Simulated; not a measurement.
# Bands by layer and vacuum level of the (111) face of rock-salt SnS (slab Sn5S6), part 2 of 3

Aim: the bands that angle-resolved photoemission would see on the (111) face of rock-salt SnS (slab Sn5S6), and the vacuum level.

DFT, PBEsol, plane-wave PAW, default files, scalar-relativistic (the session's first sound run).

So far, work function, upper face (eV): step 3 (relaxation) 5.70.

### Step 4. Layer-resolved bands, DOS and potential (continued)

A(k,E), total over k along the path and E. Zero: Fermi level.

Ten even steps from '0' (0.1 eV⁻¹) to '9' (14.4 eV⁻¹), each cell a mean:
```
333220122322111222333444311223
001333212123233222221100122100
332112221112323223222222211233
000112223222232231111111111100
000000011211111111110000000000
000000000110001100000012100000
000111100001110000111100010000
223111122233223221111111111222
211111223211121122110000001222
111222110011111110101111111011
000111211111222122222122211000
322111123579998544443433322223
133222345455445643333322222221
210134332310000234322223322222
013332122000000011123443332110
432222210000000001100000013333
433321000001110000011111111234
000000000111111100001100001110
000000002101110021000001000000
000000121100000011221111100000
001224311111111111211111112100
554331111110001111121111111255
```
Columns: k along the path (Å⁻¹) from 0 to 2.42; rows upwards: E (eV) from -7.7 to 3.7.

A(k,E), top over k along the path and E. Zero: Fermi level.

Values in eV⁻¹, 12 rows by 16 columns, each cell a mean:
```
0.5 0.8 0.9 0.6 0.6 0.8 0.9 0.8 0.8 0.8 0.7 0.6 0.7 0.5 0.6 0.5
0.2 0.2 0.3 0.6 0.6 0.5 0.5 0.5 0.5 0.4 0.3 0.4 0.4 0.4 0.3 0.2
0.0 0.0 0.1 0.1 0.2 0.3 0.2 0.2 0.3 0.2 0.2 0.2 0.1 0.2 0.0 0.0
0.1 0.2 0.3 0.5 0.5 0.5 0.2 0.3 0.5 0.4 0.4 0.2 0.3 0.3 0.2 0.1
0.7 0.6 0.5 0.4 0.4 0.6 0.8 0.7 0.5 0.4 0.3 0.2 0.3 0.3 0.5 0.7
0.1 0.2 0.4 0.4 0.3 0.4 0.8 0.6 0.4 0.5 0.5 0.6 0.7 0.5 0.3 0.1
1.1 1.0 0.7 0.9 1.4 1.8 1.7 1.8 1.6 1.3 1.2 1.1 1.0 0.9 1.0 1.1
0.4 0.5 0.9 0.7 0.6 0.2 0.0 0.1 0.5 0.6 0.7 0.7 0.7 0.8 0.5 0.4
0.8 0.6 0.4 0.4 0.1 0.0 0.1 0.1 0.0 0.2 0.2 0.2 0.3 0.3 0.6 0.7
0.2 0.2 0.1 0.0 0.1 0.4 0.3 0.3 0.3 0.0 0.1 0.1 0.1 0.1 0.2 0.2
0.0 0.0 0.1 0.6 0.5 0.2 0.3 0.3 0.3 0.6 0.5 0.3 0.2 0.1 0.0 0.0
0.8 0.8 0.7 0.2 0.1 0.2 0.2 0.2 0.2 0.2 0.4 0.5 0.5 0.6 0.7 0.8
```
Columns: k along the path (Å⁻¹) from 0 to 2.42; rows upwards: E (eV) from -7.7 to 3.7.

A(k,E), middle over k along the path and E. Zero: Fermi level.

Ten even steps from '0' (0.02 eV⁻¹) to '9' (4.43 eV⁻¹), each cell a mean:
```
222100232311000221222333221122
001322112133223201111100121100
443111110111111114332222100244
001223322122332231110111001100
000000012111110111110000011000
000000000120001100000012100000
000000000001111000001100010000
011000000011111100000000001100
110000123201111121100000001222
222222210110000110000000000011
000000100011011112111111111000
111000011368986432232222211111
012111235544345543333222221110
210123331320000233323223212112
012322113000000010123333331110
322211210000000001100000023323
433322000000000000010000000134
000000000000000000001100011110
000000000000000000000001100000
000000011100000011101111100000
001112210000000000111100001100
433332111111111111120011111134
```
Columns: k along the path (Å⁻¹) from 0 to 2.42; rows upwards: E (eV) from -7.7 to 3.7.

Peaks of A(k,E) at the labelled points: for each region the eleven nearest the zero at most, each over 6 % of that point's highest, and the highest may be left out; weight and spread sum the levels within three half widths or 0.3 eV, so near peaks share levels. Peaks of the spectral function, the first 40 of 99 rows:

```csv
point,weight on,E (eV),A (1/eV),weight near the peak,rms spread of levels (eV)
K,total,-4.62,7.955,3,0.076
K,total,-4.46,13.48,4,0.161
K,total,-4.18,6.97,3,0.135
K,total,-3.22,13.15,3,0.1
K,total,-3,7.164,3,0.1
K,total,-2.4,15.35,3,0.03
K,total,-1.02,6.84,3,0.136
K,total,-0.74,12.83,3,0.136
K,total,-0.22,12.5,2,0
K,total,2.46,14.9,3,0.032
K,total,3.28,6.593,1,0
K,top,-4.46,1.264,0.766,0.198
K,top,-4.18,1.847,0.44,0.138
K,top,-3.22,1.506,0.444,0.106
K,top,-3,1.533,0.444,0.106
K,top,-2.4,5.122,0.927,0.026
K,top,-1.02,0.396,0.336,0.103
K,top,-0.74,1.832,0.336,0.103
K,top,-0.22,3.025,0.487,0
K,top,2.48,0.935,0.206,0.034
K,top,2.52,0.916,0.206,0.034
K,top,3.28,1.333,0.206,0
K,middle,-4.98,5.927,1.072,0.022
K,middle,-4.46,3.42,0.869,0.144
K,middle,-4.18,2.206,0.846,0.139
K,middle,-3.22,4.261,0.764,0.072
K,middle,-3,0.895,0.764,0.072
K,middle,-2.4,2.101,0.409,0.03
K,middle,-1.02,3.583,1.008,0.143
K,middle,-0.74,3.009,1.008,0.143
K,middle,-0.22,1.525,0.239,0
K,middle,2.46,6.53,1.238,0.029
K,middle,3.28,1.469,0.218,0
Γ,total,-2.34,17.62,8,0.086
Γ,total,-2.02,32.24,5,0.003
Γ,total,-1.38,6.764,1,0
Γ,total,-0.98,6.633,1,0
Γ,total,-0.56,6.742,2,0.128
Γ,total,-0.3,7.113,3,0.189
Γ,total,-0.1,6.895,2,0.103
```

The DOS has structure finer than the step of the table below, so its rows give means over 1 eV, whole bins alone (the curve runs from -23.5 to 3.88 eV). Peaks (eV: height): total -21.4: 125; S 3p -3.7: 6.32, -2.0: 9.51, -0.6: 3.36, 0.0: 4.17; Sn 5s -7.3: 4.28, -0.6: 1.39, 0.0: 2.09; Sn 5p -12.6: 1.66, -3.7: 2.53, -0.1: 1.26, 3.0: 5.16; S 3s -12.5: 9.60.

The DOS by E, zero at the Fermi level; means over each step; values in states/eV/cell:

```csv
E (eV),total,S 3p,Sn 5s,Sn 5p,S 3s,Sn 4d
-23,0,0,0,0,0,0
-22,11.0,0.0138,2.1e-4,0.00238,0.00952,11.0
-21,39.0,0.0502,6.5e-4,0.00738,0.0304,38.9
-20,0,0,0,0,0,0
-19,0,0,0,0,0,0
-18,0,0,0,0,0,0
-17,0,0,0,0,0,0
-16,0,0,0,0,0,0
-15,0,0,0,0,0,0
-14,0.887,0.0117,0.180,0.107,0.587,3.0e-4
-13,6.68,0.0539,0.410,1.11,5.08,0.0186
-12,4.43,0.0231,0.140,0.520,3.72,0.0251
-11,0,0,0,0,0,0
-10,0,0,0,0,0,0
-9,4.1e-4,1.6e-4,2.4e-4,0,0,0
-8,2.40,0.858,1.41,0.0547,0.0787,0.00217
-7,5.96,1.86,3.47,0.182,0.425,0.00450
-6,1.70,0.584,0.698,0.173,0.243,0.00115
-5,3.30,1.84,0.238,1.11,0.0975,0.00294
-4,6.84,4.54,0.169,1.98,0.0944,0.00888
-3,9.29,7.02,0.234,1.81,0.137,0.0174
-2,8.09,6.69,0.337,0.845,0.113,0.0184
-1,3.84,2.27,0.895,0.528,0.0631,0.00445
0,4.40,2.36,1.17,0.668,0.0996,0.00347
1,1.43,0.292,0.117,0.787,0.173,6.8e-4
2,5.17,0.766,0.136,3.56,0.440,0.00205
3,6.88,1.28,0.146,4.48,0.284,0.00225
```

Simulated valence spectra by photon energy, shown to 13 eV, since a deeper line would dwarf them at some energies; the 100 % can be that line's tail at the edge; this run's widths, added to any smearing of the DOS itself: Gaussian 0.6 eV, Lorentzian 0.2 eV. Intensity against binding energy, zero at the Fermi level; values in % of the maximum within 13 eV:

```csv
binding energy (eV),21.2 eV,150 eV,1486.7 eV,5414.7 eV
-1,1.43,1.49,0.958,0.925
0,22.8,24.8,14.3,16.5
1,28.1,26.9,17.3,19.8
2,88.8,90.1,31.5,18.7
3,80.4,72.9,34.0,23.0
4,48.0,37.2,25.1,20.2
5,19.2,14.4,14.0,14.3
6,7.75,11.1,13.5,18.3
7,18.9,27.7,37.8,60.3
8,6.43,7.42,14.5,24.7
9,0.624,1.00,1.75,2.04
10,0.309,0.968,1.66,1.50
11,0.206,2.57,3.50,3.05
12,-,64.1,65.9,58.2
```

Maxima picked by a test of local sharpness, so broad peaks and shoulders can be missing; peaks within 0.45 eV of a curve's cut are left out. Valence peaks, by row:

```csv
photon energy (eV),binding energy (eV),height (% of the maximum within 13 eV),main shell,its share (%)
21.2,7.05,19.01,S 3p,95.06
21.2,2.3,100,S 3p,93.81
21.2,0.4,30.4,S 3p,91.37
150,21.3,94.89,Sn 4d,98.57
150,12.25,79.77,S 3s,97.39
150,6.95,27.85,S 3p,61.79
150,2.25,100,S 3p,97.34
150,0.3,31.46,S 3p,90.53
1487,21.35,2213,Sn 4d,99.96
1487,12.45,100,S 3s,89.88
1487,7.1,38.14,Sn 5s,68.24
1487,2.45,36.26,S 3p,68.16
1487,0.45,19.65,Sn 5s,41.18
5415,21.35,920.9,Sn 4d,99.91
5415,12.55,100,S 3s,86.65
5415,7.15,61.71,Sn 5s,87.39
5415,2.95,23.01,Sn 5p,46.94
5415,0.5,23.22,Sn 5s,71.03
```

The planar mean, electrostatic potential oscillates, so the rows of the table below give means over windows of 1 Å about each position, cut where the curve ends. Its maxima inside the range that stand out by 2 % of the span (Å: eV): 8.3: -0.461, 9.2: -0.267, 11.6: -0.630, 12.5: -1.96, 14.0: -2.01, 14.9: -0.627, 15.8: -2.01, 17.3: -1.96, 18.1: -0.630, 20.5: -0.267, 21.4: -0.461. Its minima: 7.4: -6.09, 8.8: -1.82, 10.6: -4.61, 12.2: -2.36, 13.2: -3.87, 14.3: -2.50, 15.5: -2.50, 16.5: -3.87, 17.5: -2.36, 19.2: -4.61, 21.0: -1.82, 22.3: -6.09.

From the Fermi level. The planar mean, electrostatic potential by z; means over each step:

z (Å), planar mean, electrostatic potential (eV) and a bar from the least value:
```
        0       5.70 ##############################
        1       5.70 ##############################
        2       5.70 ##############################
        3       5.70 ##############################
        4       5.69 ##############################
        5       5.60 ##############################
        6       3.69 ########################
        7      -3.85 
        8      -2.50 ####
        9      -1.08 #########
       10      -3.54 #
       11      -2.95 ###
       12      -1.72 #######
       13      -3.35 ##
       14      -2.45 ####
       15      -1.45 ########
       16      -2.84 ###
       17      -2.93 ###
       18      -1.47 #######
       19      -3.82 
       20      -2.53 ####
       21      -1.10 #########
       22      -3.81 
       23      -2.06 ######
       24       4.78 ###########################
       25       5.65 ##############################
       26       5.69 ##############################
       27       5.70 ##############################
       28       5.70 ##############################
       29       5.70 ##############################
```

The intensity has structure finer than the step of the table below, so its rows give means over 1 eV, whole bins alone (the curve runs from -23.5 to 1.38 eV). Peaks (eV: height): S K-beta -2.4: 99.9; S K-beta, E along x -7.2: 27.1, -2.6: 99.8; S K-beta, E along y -7.2: 27.1, -2.6: 99.8; S K-beta, E along z -2.0: 129; S L2,3 -12.5: 98.7.

Shapes are the site's partial DOS without matrix elements, which overweights lines from ligand s bands. The intensity by emission energy less the core level's binding energy, zero at the Fermi level; means over each step; values in % of the unpolarised maximum:

```csv
emission energy less the core level's binding energy (eV),S K-beta,"S K-beta, E along x","S K-beta, E along y","S K-beta, E along z","S L2,3"
-23,0.139,0.140,0.140,0.137,0.0112
-22,0.410,0.424,0.424,0.383,0.143
-21,0.603,0.632,0.632,0.546,0.343
-20,0.198,0.200,0.200,0.193,0.0211
-19,0.180,0.180,0.180,0.180,0.0257
-18,0.197,0.197,0.197,0.198,0.0357
-17,0.227,0.226,0.226,0.228,0.0545
-16,0.270,0.268,0.268,0.272,0.0955
-15,0.341,0.336,0.336,0.349,0.227
-14,0.592,0.562,0.562,0.651,7.54
-13,1.06,0.945,0.945,1.27,57.7
-12,0.934,0.840,0.840,1.12,43.5
-11,0.894,0.908,0.908,0.864,0.523
-10,1.33,1.40,1.40,1.20,0.162
-9,2.85,3.14,3.14,2.28,0.0988
-8,13.5,15.3,15.3,9.73,1.03
-7,22.9,24.3,24.3,20.0,4.83
-6,15.6,15.7,15.7,15.4,2.91
-5,30.6,31.5,31.5,28.6,1.19
-4,62.4,67.4,67.4,52.6,1.13
-3,91.2,94.4,94.4,84.8,1.61
-2,82.9,68.7,68.7,111,1.32
-1,39.0,32.7,32.7,51.2,0.750
0,21.9,20.1,20.1,24.0,0.578
```

Shapes are the site's partial DOS without matrix elements, which overweights lines from ligand s bands. Emission peaks, by row:

```csv
line,energy (eV),height (%)
S K-beta,-7.2,24.87
S K-beta,-2.45,100
"S K-beta, E along x",-7.25,27.09
"S K-beta, E along x",-2.65,99.8
"S K-beta, E along x",-0.75,33.23
"S K-beta, E along y",-7.25,27.09
"S K-beta, E along y",-2.65,99.8
"S K-beta, E along y",-0.75,33.23
"S K-beta, E along z",-6.95,21.46
"S K-beta, E along z",-2,128.9
"S L2,3",-12.55,100
"S L2,3",-6.9,6.049
"S L2,3",-6.65,5.741
```

Recipe: projected DOS times atomic cross section and asymmetry factor (unpolarised light, 90° from the beam), occupied states only, Fermi edge at 20 K, a Lorentzian width of 0.2 eV growing by 0 eV per eV of binding energy, and a resolution of 0.6 eV. Each atom is damped by exp[−depth/(λ cos θ)], θ = 75° from the normal, λ from the universal curve. Curves are cut 10 eV under the photon energy, above any shell that the free atom's threshold puts out of reach, or at the lower edge of the window: 11.2 eV at 21.2 eV, 23.6 eV at 150 eV, 23.6 eV at 1486.7 eV and 23.6 eV at 5414.7 eV. Matrix elements of the solid and inelastic losses aren't modelled, nor non-dipole terms, which matter above 3 keV.

Share of each shell in the spectrum's area (%), by photon energy:

```csv
shell,21.2 eV,150 eV,1486.7 eV,5414.7 eV
S 3s,0.0,22.5,6.2,11.8
S 3p,89.5,56.1,3.5,1.8
Sn 5s,0.1,3.1,2.8,11.6
Sn 5p,10.4,0.9,1.7,4.4
Sn 4d,0.0,17.3,85.9,70.3
```

Regions along c: top from 20.6 to 26.7 Å, middle from 12.7 to 17.0 Å.

States with weight above 0.08 nearest the zero at K of the zone, within the window kept, -7.9 to 3.7 eV (levels that the program groups as degenerate share a row):

```csv
E (eV),"weight, total","weight, top","weight, middle"
-3.22,2.00,0.22,0.66
-3.00,1.00,0.22,0.10
-2.46,1.00,0.19,0.14
-2.39,2.00,0.74,0.27
-1.02,1.00,0.05,0.55
-0.73,2.00,0.29,0.46
-0.21,2.00,0.49,0.24
2.46,2.00,0.11,0.92
2.53,1.00,0.10,0.32
3.27,1.00,0.21,0.22
```

States with weight above 0.08 nearest the zero at Γ of the zone, within the window kept, -7.9 to 3.7 eV (levels that the program groups as degenerate share a row):

```csv
E (eV),"weight, total","weight, top","weight, middle"
-2.03,2.00,0.97,0.01
-2.02,1.00,0.09,0.34
-1.38,1.00,0.22,0.17
-0.97,1.00,0.26,0.12
-0.55,1.00,0.28,0.21
-0.30,1.00,0.30,0.10
-0.09,1.00,0.18,0.15
0.21,1.00,0.06,0.39
1.54,1.00,0.07,0.29
1.70,2.00,0.09,0.86
```

States with weight above 0.08 nearest the zero at M of the zone, within the window kept, -7.9 to 3.7 eV (levels that the program groups as degenerate share a row):

```csv
E (eV),"weight, total","weight, top","weight, middle"
-2.41,1.00,0.27,0.10
-2.14,1.00,0.13,0.35
-1.91,1.00,0.30,0.10
-1.88,1.00,0.20,0.23
-1.27,1.00,0.25,0.20
-0.28,1.00,0.23,0.19
0.68,1.00,0.20,0.23
0.87,1.00,0.12,0.37
2.06,1.00,0.18,0.18
2.19,1.00,0.04,0.44
```

The largest force component on a free atom is 0.009 eV/Å, so the atoms are at rest for these settings too. At the Fermi level the DOS is 7.42 states/eV a cell, and on the broadened curves S 3p holds 54 % of the total there.

The run (SCF, states at listed k-points, fields at the nuclei and DOS, PBEsol, Sn5S6, 11 atoms, k-mesh 12×12×1, cutoff 420 eV) took 63 s on 2 threads of Arm Neoverse V1, shared host.

(Part 2 of 3 ends here.)

[Logs are printed without paths, hosts, clocks, repeated set-up lines and the standing remarks that a program may print on its own settings, such as how far it seeks lower states.]

[Hosts, paths, dates, database ids (printed as entryN), source tags and the programs' standing remarks are cut or masked in the printed files.]

[Maps of the electrostatic potential energy from the program leave out the sawtooth potential of an applied field or a dipole correction, so their vacuum need not be flat; work functions include it.]
